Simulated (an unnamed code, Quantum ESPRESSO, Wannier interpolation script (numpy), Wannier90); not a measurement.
# Fe4N: intrinsic Hall effects, part 3 of 3

Wanted: a Wannier model of Fe4N with spin–orbit coupling, checked against the run, and its Hall response.

Quantum ESPRESSO and Wannier90; PBE, plane waves, spinors with spin–orbit coupling; Wannier interpolation.

So far. Step 2 (Self-consistent run): The run ends ferromagnetic, in the typed pattern.

### 9. Berry-phase sums

Level of this step: Wannier interpolation of PBE plane-wave DFT on spinors with spin-orbit coupling, PseudoDojo norm-conserving fully relativistic potentials; rigid bands, intrinsic parts; majority spin along the axis (Wannier interpolation script (numpy)).

Now the model is summed over the zone. Several meshes show the convergence; the finer ones use the symmetry of the state to skip equivalent points.

A script takes Wannier90's subspace and gauge as they are, with no iterations of its own, and reads the exact spin matrices. Pairs of states closer than 0.02 eV are damped in the spin and orbital sums (the key broadening serves the optics alone). Meshes are rounded to multiples of the Wannier mesh, and the results are averaged over the point group, which imposes its zeros and equalities. Vectors are given as (σ_yz, σ_zx, σ_xy). The axis is that of the majority spin, which the programs print as a positive magnetization (up less down electrons); the magnetic moment of electrons points against their spin, so papers that count along it give the other sign.

File berry.in:

```
seed = w
model = wannier90
reduce_mesh = true
fermi_energy = 19.10597
temperature = 300
threads = 4
electrons = 37
moments = 1.136 1.135 1.135  1.135 1.135 1.136  1.135 1.136 1.135  1.540 1.540 1.540  0.019 0.019 0.019
meshes = 16 16 16  40 40 40  56 56 56
outer_window = 0.5 71.98
frozen_window = 0.5 22.11
broadening = 0.2
plane = -0.0 -0.5 -0.5  0 1 0  0 0 1
plane_points = 61
node_window = 0.2
node_mesh = 10
```

Launch:

```sh
> python berry.py berry.in
```

The program printed:

```text
Wannier interpolation of Berry-phase quantities

 bands 162, functions 80, k-points 64 (4 4 4), neighbours 6
 states in the outer window: 152 to 161; frozen: 48 to 51
 subspace: Omega_I = 41.0922 A^2 [...]; least singular value of the projections 2.39e-01; [...]; share on the trial orbitals 0.9876
 total spread 53.2564 A^2
   n      centre (A)                     spread (A^2)
   1    0.2550    1.4840    1.3879     0.8579
   2    0.2311    1.3029    1.9973     0.8012
   3    0.1599    1.6619    2.4340     0.8313
   4    0.1049    1.7359    1.2147     0.8090
   5   -0.5390    1.7011    1.7236     0.8679
   6   -0.5223    1.6713    1.9116     0.8437
[...]
sums are averaged over 12 operations of the point group (6 with time reversal)
 Fermi level of the model for 37 electrons at 300 K: 19.1194 eV (+13 meV from the typed one)
 model ready after 31 s

 anomalous Hall conductivity at the Fermi level (S/cm)
   mesh            T = 0: yz          zx          xy    |  T: yz          zx          xy       seconds   points summed
   16   16   16       -736.5      -736.5      -736.5  |      -941.2      -941.2      -941.2      22.1      4096
   40   40   40      -1297.1     -1297.1     -1297.1  |     -1062.7     -1062.7     -1062.7      39.7      7424
   56   56   56      -1126.0     -1126.0     -1126.0  |     -1004.1     -1004.1     -1004.1      98.2     18432
 mesh 16 16 16: spin Hall z:xy x:yz y:zx    -102.5    -102.5    -102.5; orbital    2042.8    2042.8    2042.8; Nernst  -4.173  -4.173  -4.173
 mesh 40 40 40: spin Hall z:xy x:yz y:zx     -74.5     -74.5     -74.5; orbital    2048.2    2048.2    2048.2; Nernst  -2.841  -2.841  -2.841
 mesh 56 56 56: spin Hall z:xy x:yz y:zx     -78.6     -78.6     -78.6; orbital    2032.1    2032.1    2032.1; Nernst  -2.957  -2.957  -2.957
 largest part removed by the averaging on the shifted mesh 16 16 16 (noise of model and mesh): ahc 96, shc 70, ohc 136

 at the Fermi level, T = 300 K: states below 37.000, density of states 6.820 /eV a cell
 anomalous Nernst conductivity yz zx xy (A/(m K)):    -2.957    -2.957    -2.957
 plasma energies xx yy zz (eV):    4.113    4.113    4.113
 spin moment of the model (muB):    5.392    5.392    5.392
 orbital moment about the atoms (muB):   0.1674   0.1674   0.1674
 spin Hall conductivity ((hbar/e) S/cm); rows current, columns field
   x         0.0       73.2      -73.2
           -62.9       18.2      -78.6
            62.9       78.6      -18.2
   y       -18.2       62.9       78.6
           -73.2        0.0       73.2
           -78.6      -62.9       18.2
   z        18.2      -78.6      -62.9
            78.6      -18.2       62.9
            73.2      -73.2        0.0
 orbital (atom-centred) Hall conductivity ((hbar/e) S/cm); rows current, columns field
   x         0.0      -14.2       14.2
             3.3        8.5     2032.1
            -3.3    -2032.1       -8.5
   y        -8.5       -3.3    -2032.1
            14.2        0.0      -14.2
          2032.1        3.3        8.5
   z         8.5     2032.1        3.3
         -2032.1       -8.5       -3.3
           -14.2       14.2        0.0
[...]
curvature map on 61 x 61 points: largest |Omega| x y z (A^2)      236.6     2058.4     1708.3

 touching points of neighbouring bands within 0.2 eV: 40 found (35 s; the search isn't exhaustive)
    k (fractional)              lower band  E-EF (eV)  Chern number
   0.0011  -0.0007  -0.0004       38       0.158 line or unresolved
  -0.2067  -0.1491  -0.2079       37       0.048 line or unresolved
   0.2379  -0.1954   0.1833       36       0.061 line or unresolved
   0.0366   0.3106   0.4249       36      -0.119 line or unresolved
  -0.2243   0.2219   0.2234       36       0.067 line or unresolved
   0.2213   0.2199  -0.2205       36       0.067 line or unresolved
  -0.1900  -0.1855   0.2039       37       0.078 line or unresolved
  -0.2334  -0.1361   0.2005       37       0.038 line or unresolved
   0.2102  -0.2807  -0.0941       37       0.002 line or unresolved
   0.1246  -0.1639  -0.1507       38       0.149 line or unresolved
   0.2518  -0.1788  -0.1861       37       0.073 line or unresolved
  -0.1902   0.2877   0.1386       37       0.053 line or unresolved
   0.2219   0.2207   0.2153       36       0.069 line or unresolved
   0.4397   0.0287   0.3067       36      -0.122 line or unresolved
  -0.0338   0.0429  -0.2337       38       0.174 line or unresolved
   0.2052  -0.1515  -0.2137       37       0.053 line or unresolved
   0.2942   0.1378  -0.1908       37       0.054 line or unresolved
   0.3377  -0.1840   0.1054       37       0.070 line or unresolved
   0.4187   0.3043   0.1994       36      -0.098 line or unresolved
  -0.1958   0.1595   0.2720       37       0.058 line or unresolved
   0.3162   0.3161   0.3157       37      -0.004       +1
  -0.4999  -0.1431   0.4699       37      -0.011 line or unresolved
   0.1116   0.3366  -0.1804       37       0.075 line or unresolved
  -0.1723  -0.1360   0.0991       38       0.163 line or unresolved
   0.0008   0.4156   0.2944       36      -0.083 line or unresolved
  -0.1383  -0.3733  -0.1400       37       0.119 line or unresolved
  -0.1453   0.4972   0.4650       37      -0.015 line or unresolved
   0.1722  -0.3678  -0.0890       38       0.099 line or unresolved
  -0.0749  -0.3709   0.1792       38       0.094 line or unresolved
  -0.0904  -0.2636  -0.2663       38       0.023 line or unresolved
  -0.3676  -0.0830   0.1763       38       0.094 line or unresolved
  -0.0827   0.1750  -0.3662       38       0.092 line or unresolved
  -0.2721  -0.0875  -0.2618       38       0.023 line or unresolved
   0.4926   0.4769  -0.1384       37       0.001 line or unresolved
   0.4747   0.4977  -0.1394       37      -0.002 line or unresolved
  -0.1344   0.4839   0.4996       37       0.008 line or unresolved
  -0.2810  -0.2833   0.4061       38       0.030       +1
  -0.1412  -0.1357   0.4140       37       0.164 line or unresolved
  -0.4405   0.2877   0.0007       36      -0.083 line or unresolved
   0.4987  -0.2825  -0.2820       37      -0.084       -1

 done after 259 s
```

The job ended after 4.3 min (4 threads of Arm Neoverse V1, shared host; peak memory 1.1 GiB).

The model follows the run's bands within 1.5 eV of the Fermi energy to 7.1 meV r.m.s. and 92 meV at worst, inside the 50 and 400 meV that were set as limits.

On the meshes from coarse to fine the Hall conductivity along the spin axis at 300 K reads -1630, -1841 and -1739 S/cm. The last step changes it by about 6 %.

T = 300 K, mesh [56, 56, 56]. Anomalous Hall conductivity, yz = zx = xy against shift of the Fermi energy, zero at the neutral filling:

```csv
shift of the Fermi energy (eV),"anomalous Hall conductivity, yz = zx = xy (S/cm)"
-1.50,-204
-1.40,-675
-1.30,-362
-1.20,-102
-1.10,-2.6
-1.00,-53.5
-0.90,-214
-0.80,-188
-0.65,-316
-0.55,-9.8
-0.45,-93.3
-0.35,-199
-0.25,-388
-0.15,-990
-0.05,-1180
0.00,-1004
0.05,-778
0.15,-496
0.25,-423
0.35,-391
0.45,-238
0.55,-410
0.65,-469
0.80,-346
0.90,-484
1.00,-254
1.10,-198
1.20,-83.7
1.30,-352
1.40,-410
1.50,-7.4
```

T = 300 K, mesh [56, 56, 56]. Anomalous Nernst conductivity, yz = zx = xy against shift of the Fermi energy, zero at the neutral filling:

```csv
shift of the Fermi energy (eV),"anomalous Nernst conductivity, yz = zx = xy (A/(m K))"
-1.50,3.88
-1.40,0.306
-1.35,-2.31
-1.25,-1.97
-1.20,-0.08
-1.10,-0.908
-1.00,1.57
-0.95,1.17
-0.85,-0.359
-0.75,2.38
-0.70,-0.353
-0.60,-2.24
-0.55,0.997
-0.45,1.30
-0.35,-0.745
-0.30,1.55
-0.20,4.43
-0.10,1.52
-0.05,-1.30
0.00,-2.96
0.05,-2.94
0.10,-2.08
0.20,-0.502
0.30,-0.109
0.35,-1.04
0.45,0.559
0.55,1.41
0.60,0.62
0.70,-1.22
0.75,0.062
0.85,1.10
0.95,-1.76
1.00,-0.968
1.10,-0.749
1.20,0.407
1.25,1.91
1.35,0.634
1.40,-3.11
1.50,-1.66
```

Bands and moments of 0 K. The anomalous Nernst conductivity, yz = zx = xy by T:

```csv
T (K),"anomalous Nernst conductivity, yz = zx = xy (A/(m K))"
50,-0.478
100,-1.10
150,-1.79
200,-2.33
300,-2.96
400,-3.15
500,-3.06
```

Sign(Ω) log10(1 + |Ω|/Å²), Ω along x of the filled states over k along [0.0, 1.0, 0.0] and k along [0.0, 0.0, 1.0].

Values, 12 rows by 16 columns, each cell a mean:
```
 1.60  0.11  0.13  0.06  0.07  0.09  0.13  0.25  0.24  0.20  0.13  0.09  0.11  0.08  0.18  1.42
 0.15  0.35  0.35  0.05  0.06  0.17  0.31  0.27 -0.05  0.36  0.16  0.02  0.04 -0.18  0.09  0.15
 0.14  0.11 -0.01 -0.50  0.06  0.54  0.51  0.46  0.39  0.52  0.51  0.09  0.09  0.05  0.11  0.14
 0.14  0.09  0.05  0.16  0.52  0.19  0.10  0.10  0.12  0.14  0.23  0.51  0.16  0.03  0.10  0.14
 0.18  0.19  0.38  0.59  0.16  0.07  0.06  0.06  0.06  0.06  0.06  0.09  0.51  0.32  0.18  0.18
 0.19  0.41  0.25  0.53  0.14  0.07  0.06  0.06  0.05  0.05  0.05  0.09  0.37 -0.03  0.11  0.18
 0.14 -0.02  0.11  0.51  0.14  0.07  0.06  0.05  0.05  0.04  0.05  0.09  0.44  0.07  0.30  0.15
 0.06  0.15  0.39  0.64  0.16  0.07  0.05  0.05  0.05  0.06  0.07  0.12  0.57  0.36  0.16  0.07
 0.05  0.09  0.19  0.30  0.56  0.13  0.07  0.08  0.10  0.12  0.21  0.53  0.25  0.14  0.10  0.06
 0.10  0.12  0.11 -0.20 -0.04  0.56  0.53  0.31  0.30  0.49  0.55  0.07 -0.44  0.06  0.10  0.09
 0.10  0.21  0.04  0.06  0.08  0.17  0.29 -0.16  0.17  0.29  0.17  0.10  0.10  0.36  0.37  0.09
 1.32  0.08  0.06  0.08  0.09  0.10  0.10  0.17  0.18  0.18  0.13  0.11  0.12  0.18  0.26  1.56
```
Columns: k along [0.0, 1.0, 0.0] from -0.5 to 0.5; rows upwards: k along [0.0, 0.0, 1.0] from -0.5 to 0.5.

Touching points found near the Fermi energy:

```csv
k1,k2,k3,lower band of the model,E - EF (eV),Chern number (0: line or unresolved)
0.0011,-7.00e-4,-4.00e-4,38,0.158,0
-0.2067,-0.1491,-0.2079,37,0.048,0
0.2379,-0.1954,0.1833,36,0.061,0
0.0366,0.3106,0.4249,36,-0.119,0
-0.2243,0.2219,0.2234,36,0.067,0
0.2213,0.2199,-0.2205,36,0.067,0
-0.19,-0.1855,0.2039,37,0.078,0
-0.2334,-0.1361,0.2005,37,0.038,0
0.2102,-0.2807,-0.0941,37,0.002,0
0.1246,-0.1639,-0.1507,38,0.149,0
0.2518,-0.1788,-0.1861,37,0.073,0
-0.1902,0.2877,0.1386,37,0.053,0
0.2219,0.2207,0.2153,36,0.069,0
0.4397,0.0287,0.3067,36,-0.122,0
-0.0338,0.0429,-0.2337,38,0.174,0
0.2052,-0.1515,-0.2137,37,0.053,0
0.2942,0.1378,-0.1908,37,0.054,0
0.3377,-0.184,0.1054,37,0.07,0
0.4187,0.3043,0.1994,36,-0.098,0
-0.1958,0.1595,0.272,37,0.058,0
0.3162,0.3161,0.3157,37,-0.004,1
-0.4999,-0.1431,0.4699,37,-0.011,0
0.1116,0.3366,-0.1804,37,0.075,0
-0.1723,-0.136,0.0991,38,0.163,0
8.00e-4,0.4156,0.2944,36,-0.083,0
-0.1383,-0.3733,-0.14,37,0.119,0
-0.1453,0.4972,0.465,37,-0.015,0
0.1722,-0.3678,-0.089,38,0.099,0
-0.0749,-0.3709,0.1792,38,0.094,0
-0.0904,-0.2636,-0.2663,38,0.023,0
-0.3676,-0.083,0.1763,38,0.094,0
-0.0827,0.175,-0.3662,38,0.092,0
-0.2721,-0.0875,-0.2618,38,0.023,0
0.4926,0.4769,-0.1384,37,0.001,0
0.4747,0.4977,-0.1394,37,-0.002,0
-0.1344,0.4839,0.4996,37,0.008,0
-0.281,-0.2833,0.4061,38,0.03,1
-0.1412,-0.1357,0.414,37,0.164,0
-0.4405,0.2877,7.00e-4,36,-0.083,0
0.4987,-0.2825,-0.282,37,-0.084,-1
```

Lorentzian half width 0.2 eV; sound only where both levels lie in the frozen window. Table of interband conductivity by photon energy:

```csv
photon energy (eV),Re xx = Re yy = Re zz (S/cm),Re yz = Re zx = Re xy (S/cm),Im yz = Im zx = Im xy (S/cm)
0.000,4337,-280,0
0.200,4067,-218,-84
0.400,4210,-173,-85
0.600,4174,-164,-91
0.800,4369,-149,-113
1.000,4852,-123,-129
1.200,4953,-92,-135
1.400,4624,-71,-127
1.600,4486,-54,-125
1.800,4412,-36,-114
2.000,4393,-29,-98
2.200,4624,-38,-92
2.400,5153,-38,-102
2.600,5615,-29,-111
2.800,6019,-13,-120
3.000,6309,14,-119
3.200,6235,32,-98
3.400,5984,36,-82
3.600,5677,38,-68
3.800,5395,33,-56
4.000,5301,28,-53
4.200,5204,29,-51
4.400,5035,31,-48
4.600,4837,34,-42
4.800,4744,31,-32
5.000,4843,25,-27
5.200,5132,16,-27
5.400,5094,12,-36
5.600,4979,18,-45
5.800,5035,31,-44
6.000,5044,41,-36
```

### 10. Spin Hall conductivity by postw90

postw90 gives one component by its own formula, as a check of size and sign.

File w.win:

```
(the same file with)
berry = true
berry_task = shc
shc_method = qiao
berry_kmesh = 12 12 12
shc_alpha = 1
shc_beta = 2
shc_gamma = 3
kubo_adpt_smr = false
kubo_smr_fixed_en_width = 0.02
fermi_energy_min = 18.1060
fermi_energy_max = 20.1060
fermi_energy_step = 0.1
```

Launch:

```sh
> OMP_NUM_THREADS=1 mpirun -n 4 postw90.x w > shc.out
```

The program printed:

```text
[excerpt: banners, tables of k-points and intermediate centres left out]
                                    SYSTEM
                                    ------
                              Lattice Vectors (Ang)
                    a_1     3.673673   0.000000   0.000000
                    a_2     0.000000   3.673673   0.000000
                    a_3     0.000000   0.000000   3.673673
                   Unit Cell Volume:      49.57943  (Ang^3)
                        Reciprocal-Space Vectors (Ang^-1)
                    b_1     1.710328   0.000000   0.000000
                    b_2     0.000000   1.710328   0.000000
                    b_3     0.000000   0.000000   1.710328
 *----------------------------------------------------------------------------*
 |   Site       Fractional Coordinate          Cartesian Coordinate (Ang)     |
 +----------------------------------------------------------------------------+
 | fe   1   0.00000   0.50000   0.50000   |    0.00000   1.83684   1.83684    |
 | fe   2   0.50000   0.50000   0.00000   |    1.83684   1.83684   0.00000    |
 | fe   3   0.50000   0.00000   0.50000   |    1.83684   0.00000   1.83684    |
 | fe   4   0.00000   0.00000   0.00000   |    0.00000   0.00000   0.00000    |
 | n    1   0.50000   0.50000   0.50000   |    1.83684   1.83684   1.83684    |
 *----------------------------------------------------------------------------*
 *-------------------------------- POSTW90 -----------------------------------*
 |  Number of Wannier Functions               :                80             |
 |  Number of electrons per state             :                 1             |
 |  Scissor shift applied to conduction bands :             0.000             |
 |  Number of valence bands                   :       not defined             |
[... cut ...]
 +----------------------------------------------------------------------------+
 | Completeness relation is fully satisfied [Eq. (B1), PRB 56, 12847 (1997)]  |
 +----------------------------------------------------------------------------+
 |                  b_k Vectors (Ang^-1) and Weights (Ang^2)                  |
 |                  ----------------------------------------                  |
 |            No.         b_k(x)      b_k(y)      b_k(z)        w_b           |
 |            ---        --------------------------------     --------        |
 +----------------------------------------------------------------------------+
 |                           b_k Directions (Ang^-1)                          |
 |                           -----------------------                          |
 |            No.           x           y           z                         |
 |            ---        --------------------------------                     |
 +----------------------------------------------------------------------------+
 Reading restart information from file w.chk :
 written on   at 23:28:13 ... done
 Reading overlaps from w.mmn in get_AA_R
 Reading spin matrices from w.spn in get_SS_R : Created
 Reading spin matrices from w.spn in get_SHC_R : Created
 Reading overlaps from w.mmn in get_SHC_R
 Properties calculated in module  b e r r y
   * Spin Hall Conductivity
     Qiao's SHC (Phys.Rev.B 98.214402)
     Fermi energy scan
 Calculation started
   k-points       wall      diff
 Interpolation grid: 12 12 12
 Using fixed smearing
       fixed smearing width    0.020 eV
 Output data files related to Spin Hall conductivity:
   * w-shc-fermiscan.dat
 All done: postw90 exiting
[key lines of the parts left out:]
|  Fermi energy     :      21 steps from   18.106 to   20.106 eV             |
```

The component asked for, z:xy, has its spin off the axis of the moments.

T = 0 K, mesh [12, 12, 12]. Table of spin Hall conductivity, z:xy by shift of the Fermi energy, zero at the Fermi energy typed for the model:

```csv
shift of the Fermi energy (eV),"spin Hall conductivity, z:xy ((hbar/e) S/cm)"
-1.000,-140
-0.900,768
-0.800,130
-0.700,-179
-0.600,-118
-0.500,-68.9
-0.400,-57.1
-0.300,-307
-0.200,-248
-0.100,-114
0.000,410
0.100,-4.2
0.200,-136
0.300,-54.4
0.400,-550
0.500,-226
0.600,1402
0.700,-23.3
0.800,-43.2
0.900,-170
1.000,1844
```

The scan is centred on the Fermi energy typed for the model. At zero temperature and on this coarse mesh it is a rough check: at zero shift it gives 410, and the dense sum at 300 K gave -78.6 for this component.

### 11. By hand

The volume an atom is 9.92 Å³, and its cube root, d = 2.15 Å, serves as a length scale. One conductance quantum over that length gives (e²/h)/d = 3.874×10⁻⁵ S / 2.15×10⁻⁸ cm = 1802 S/cm. The computed -1739 S/cm is -0.97 of that. For a sample with a resistivity of 50 μΩ cm (σ = 2×10⁴ S/cm, a value assumed for the example) the Hall angle would be -1739/20000 = -8.7 %.

### 12. Outcome

| Property | Result |
| --- | --- |
| state | ferromagnetic |
| anomalous Hall conductivity at 300 K (yz, zx, xy) | -1004, -1004, -1004 S/cm |
| anomalous Nernst conductivity at 300 K (yz, zx, xy) | -2.96, -2.96, -2.96 A/(m K) |
| Wannier functions | 80, miss along the path 7.1 meV r.m.s. near the Fermi energy |

In words: At 300 K the intrinsic Hall conductivity along the spin axis is -1739 S/cm. A shift of the Fermi energy by ±0.1 eV moves the largest component between -1180 and -603 S/cm, so doping, disorder or another functional can change it much. The Nernst value follows the slope of the Hall curve: the Mott formula on that slope gives -5.1 A/(m K) against -5.1 from the full integral. The curvature is concentrated in small spots (up to 237 Å² on the map), which is why the sums need dense meshes. The search found 3 touching points with a Chern number within 0.2 eV of the Fermi energy; their charges sum to +1, so the list is not whole. No headline spin Hall value is taken, since the listed components don't have their spin along these moments. Only the intrinsic part is computed; wherever there are carriers, scattering adds side-jump and skew parts of either sign. The typed magnetic state was kept; it was not shown to be the lowest, and a real sample may order otherwise. The cell comes from a database of computed structures and need not be a phase that has been made.

[Logs and program files are shortened in this print: banners, set-up blocks, solver, clock and traceback lines can be left out without a mark of their own.]

[Logs are printed without paths, hosts, clocks, repeated set-up lines and the standing remarks that a program may print on its own settings, such as how far it seeks lower states.]

[Hosts, paths, dates, database ids (printed as entryN), source tags and the programs' standing remarks are cut or masked in the printed files.]

[Where a cell is said to come from a database of computed structures, the database is the Materials Project.]

[Lattice constants of own cells that a recipe calls measured were typed without a cited source.]

[This study's Quantum ESPRESSO runs used version 7.5.]
